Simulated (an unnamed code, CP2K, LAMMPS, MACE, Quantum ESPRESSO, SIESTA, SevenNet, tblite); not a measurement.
# Amorphous P2O5 (63 atoms) under volume change, by several methods

How stiff is amorphous P2O5 (63 atoms) under an even change of volume, and do other programs and learned potentials give the same pressure and slope as plane waves?

The results are calculated values.

## 1. The cell

The cell holds 63 atoms (18 P and 45 O), with edges of 9.52, 9.52 and 9.52 Å. Recipe: 63 atoms (18 P, 45 O) placed at random at 2.37 g/cm³, melted at 5000 K for 10 ps at fixed volume with the Morse and Coulomb pair potential with partial charges (Pedone, Malavasi, Menziani, Cormack and Segre, J. Phys. Chem. B 110, 11780 (2006)). Quenched from 5000 K to 300 K at 10 K/ps and fixed volume, held 10 ps at zero pressure. Then the atoms were relaxed with MACE MPA-0 medium in the fixed cell.

Bonds by pair of elements; cutoffs follow the first minimum of g(r), held within bounds set by covalent radii, and pairs that aren't listed don't count as bonded:

```csv
pair A-B,cutoff (Å),bonds,mean length (Å),spread (Å),shortest (Å),B about A,A about B
O-P,2.08,72,1.57,0.076,1.44,1.6,4
```

## 2. The reference input

Quantum ESPRESSO 7.5: Kohn-Sham DFT, PBE, SSSP efficiency 1.3.0 pseudopotentials, plane waves. Its input, pw.in, for the unchanged cell:

```
&control
  calculation = 'scf'
  pseudo_dir = './pseudo'
  outdir = './tmp'
  disk_io = 'none'
  tprnfor = .true.
  tstress = .true.
/
&system
  ibrav = 0
  nat = 63
  ntyp = 2
  ecutwfc = 60
  ecutrho = 480
  nosym = .true.
  occupations = 'smearing'
  smearing = 'fd'
  degauss = 0.003675
/
&electrons
  conv_thr = 3.2e-07
  electron_maxstep = 100
  mixing_beta = 0.4
  mixing_mode = 'plain'
  diagonalization = 'david'
/
ATOMIC_SPECIES
P 30.974 P.upf
O 15.999 O.upf
CELL_PARAMETERS angstrom
9.51927 0.00000 0.00000
0.00000 9.51927 0.00000
0.00000 0.00000 9.51927
ATOMIC_POSITIONS crystal
P 0.51427 0.83853 0.56005
P 0.25010 0.60529 0.12297
P 0.33280 0.36173 0.51120
P 0.30605 0.05020 0.45713
[... 57 atom lines left out ...]
O 0.18863 0.72682 0.02083
O 0.29079 0.65159 0.26261
K_POINTS gamma
```

```console
$ OMP_NUM_THREADS=1 mpirun -np 2 pw.x -in pw.in > output.txt
```

It took 2.3 min on 2 MPI ranks of Arm Neoverse V1, shared host; peak memory 2.4 GiB; 4.6 min of CPU time.

It converged with an r.m.s. force component of 0.14 eV/Å and a pressure of 0.86 GPa.

## 3. The levels

Every level solves the same cells as single points. CPU time is summed over a level's finished runs, on a host shared with the other runs, so it is rough; the force column is the median over cells of the r.m.s. difference of force components from the reference.

```
                level                       basis or training data  k-points  runs finished  CPU time  peak memory (GiB)  force difference (meV/Å)
              QE, PBE      plane waves, SSSP efficiency, 60/480 Ry         Γ         3 of 3    14 min                2.5                 reference
CP2K double zeta, PBE         DZVP-UZH, GTH-PBE potentials, 600 Ry         Γ         3 of 3         -                  -                       188
      SIESTA DZP, PBE     DZP orbitals, shift 0.01 Ry, mesh 500 Ry         Γ         3 of 3         -                  -                       356
CP2K double zeta, LDA  DZVP-MOLOPT-SR, GTH-PADE potentials, 600 Ry         Γ         3 of 3         -                  -                       411
      tblite GFN1-xTB   tight binding with its own dispersion term         Γ         3 of 3         -                  -                       658
    MACE MPA-0 medium           trained on PBE(+U) plane-wave data         -         3 of 3         -                  -                       141
           SevenNet 0           trained on PBE(+U) plane-wave data         -         3 of 3         -                  -                       131
```

The reference's own r.m.s. force component runs from 136 to 145 meV/Å over these cells. MACE MPA-0 medium relaxed the atoms, so in the cells that it relaxed its own forces are small, and its entry isn't an independent test there.

## 4. Pressure against volume

The cell is scaled evenly, and at each volume MACE MPA-0 medium relaxes the atoms again before the single points. The unchanged volume is 13.692 Å³ an atom. Pressures in GPa:

| level | -3 % | 0 | +3 % |
| --- | --- | --- | --- |
| QE, PBE | 2.25 | 0.86 | -0.19 |
| CP2K double zeta, PBE | 2.22 | 0.87 | -0.16 |
| SIESTA DZP, PBE | 4.01 | 2.65 | 1.60 |
| CP2K double zeta, LDA | -4.81 | -5.82 | -6.55 |
| tblite GFN1-xTB | 1.14 | -0.19 | -1.18 |
| MACE MPA-0 medium | 1.11 | -0.21 | -1.20 |
| SevenNet 0 | 0.93 | -0.34 | -1.32 |

Energy less that of the unchanged cell at the same level, in meV an atom:

| level | -3 % | +3 % |
| --- | --- | --- |
| QE, PBE | 2.07 | 1.05 |
| CP2K double zeta, PBE | 1.05 | 1.92 |
| SIESTA DZP, PBE | -4.35 | 7.50 |
| CP2K double zeta, LDA | -8.18 | 10.14 |
| tblite GFN1-xTB | 2.83 | 0.15 |
| MACE MPA-0 medium | 1.10 | 1.67 |
| SevenNet 0 | 0.80 | 1.62 |

## 5. Moduli

From the three volumes nearest the unchanged one: B from the slope of pressure against ln V and from the curvature of the energy, the pressure that the slope of the energy implies, and the volume change at which the printed pressure crosses zero (a dash if it doesn't within the range).

| level | B from pressures (GPa) | B from energies (GPa) | printed pressure (GPa) | pressure from energies (GPa) | zero pressure at (%) |
| --- | --- | --- | --- | --- | --- |
| QE, PBE | 40.8 | 40.5 | 0.86 | 0.20 | +2.5 |
| CP2K double zeta, PBE | 39.8 | 38.5 | 0.87 | -0.17 | +2.5 |
| SIESTA DZP, PBE | 40.2 | 40.9 | 2.65 | -2.31 | - |
| CP2K double zeta, LDA | 29.0 | 25.5 | -5.82 | -3.57 | - |
| tblite GFN1-xTB | 38.8 | 38.8 | -0.19 | 0.52 | -0.4 |
| MACE MPA-0 medium | 38.6 | 36.0 | -0.21 | -0.11 | -0.5 |
| SevenNet 0 | 37.5 | 31.5 | -0.34 | -0.16 | -0.8 |

As a check by hand on the reference: from -3 to +3 % the pressure falls by 2.44 GPa while ln V grows by 0.0600, a ratio of 40.7 GPa.

Gap between the highest filled and the lowest empty level on the runs' k-points, in eV:

```csv
level,-3 %,0,+3 %
"QE, PBE",2.57,2.44,2.20
"CP2K double zeta, PBE",2.23,2.10,1.85
"SIESTA DZP, PBE",2.25,2.11,1.84
"CP2K double zeta, LDA",2.12,1.99,1.75
```

## 6. What came out

The plane-wave reference (PBE) gives a bulk modulus of 40.8 GPa from its pressures, at a volume where its pressure is 0.86 GPa; that pressure crosses zero at +2.5 %. Other programs at PBE: CP2K double zeta, PBE 39.8 GPa (-2 %) and SIESTA DZP, PBE 40.2 GPa (-1 %); their pressures lie +0.01 to +1.78 GPa from the reference's. Other functionals: CP2K double zeta, LDA 29.0 GPa (-29 %); its pressure lies -6.69 GPa from the reference's.

Learned potentials: MACE MPA-0 medium 38.6 GPa (-5 %) and SevenNet 0 37.5 GPa (-8 %); their pressures lie -1.21 to -1.07 GPa from the reference's. Tight binding: tblite GFN1-xTB 38.8 GPa (-5 %); its pressure lies -1.05 GPa from the reference's. The moduli are read at one volume but at unlike pressures, and a cell under tension is as a rule softer than one under compression. Moduli from the energies run from 25 to 41 GPa and part from those from pressures by as much as -16 % (SevenNet 0); they rest on small differences of energy, and for levels other than MACE MPA-0 medium they hold the work of leftover forces. Printed pressure and the slope of the energy part noticeably for SIESTA DZP, PBE and CP2K double zeta, LDA; the atoms move along a path that isn't these levels' own, so their forces do work along it, and an error in the stress can't be told from that. The reference's gap falls as the cell grows, from 2.57 eV at -3 % to 2.20 eV at +3 %.

**Limits.** The atoms follow MACE MPA-0 medium, not each level's own minimum, so these moduli only approach relaxed ones and hang on that choice. Three points at finite strain give rough moduli, at the given volume rather than at zero pressure. Pressures at a fixed plane-wave cutoff or in a small atom-centred basis hold some basis error. The quench rate of 10 K/ps is many orders above laboratory rates, so the cell is likely richer in defects and strain than a real sample. The reference samples only Γ, in a cell whose shortest periodic width is 10 Å. The reference isn't exact: its cutoffs and mesh weren't converged further here, and in our tests on small cells the SSSP efficiency potentials stood apart from two norm-conserving sets for C–F bonds most, for P–O and Y–O bonds less. SIESTA's automatically made basis is far from complete, and its potentials were converted by us (checked for H, C, O, Si, Ge and Ca alone). Where levels are smeared, the DFT runs use Fermi–Dirac occupations at 580 K (0.05 eV), and energies are free energies.

[Logs are printed without paths, hosts, clocks, repeated set-up lines and the standing remarks that a program may print on its own settings, such as how far it seeks lower states.]

[Hosts, paths, dates, database ids (printed as entryN), source tags and the programs' standing remarks are cut or masked in the printed files.]
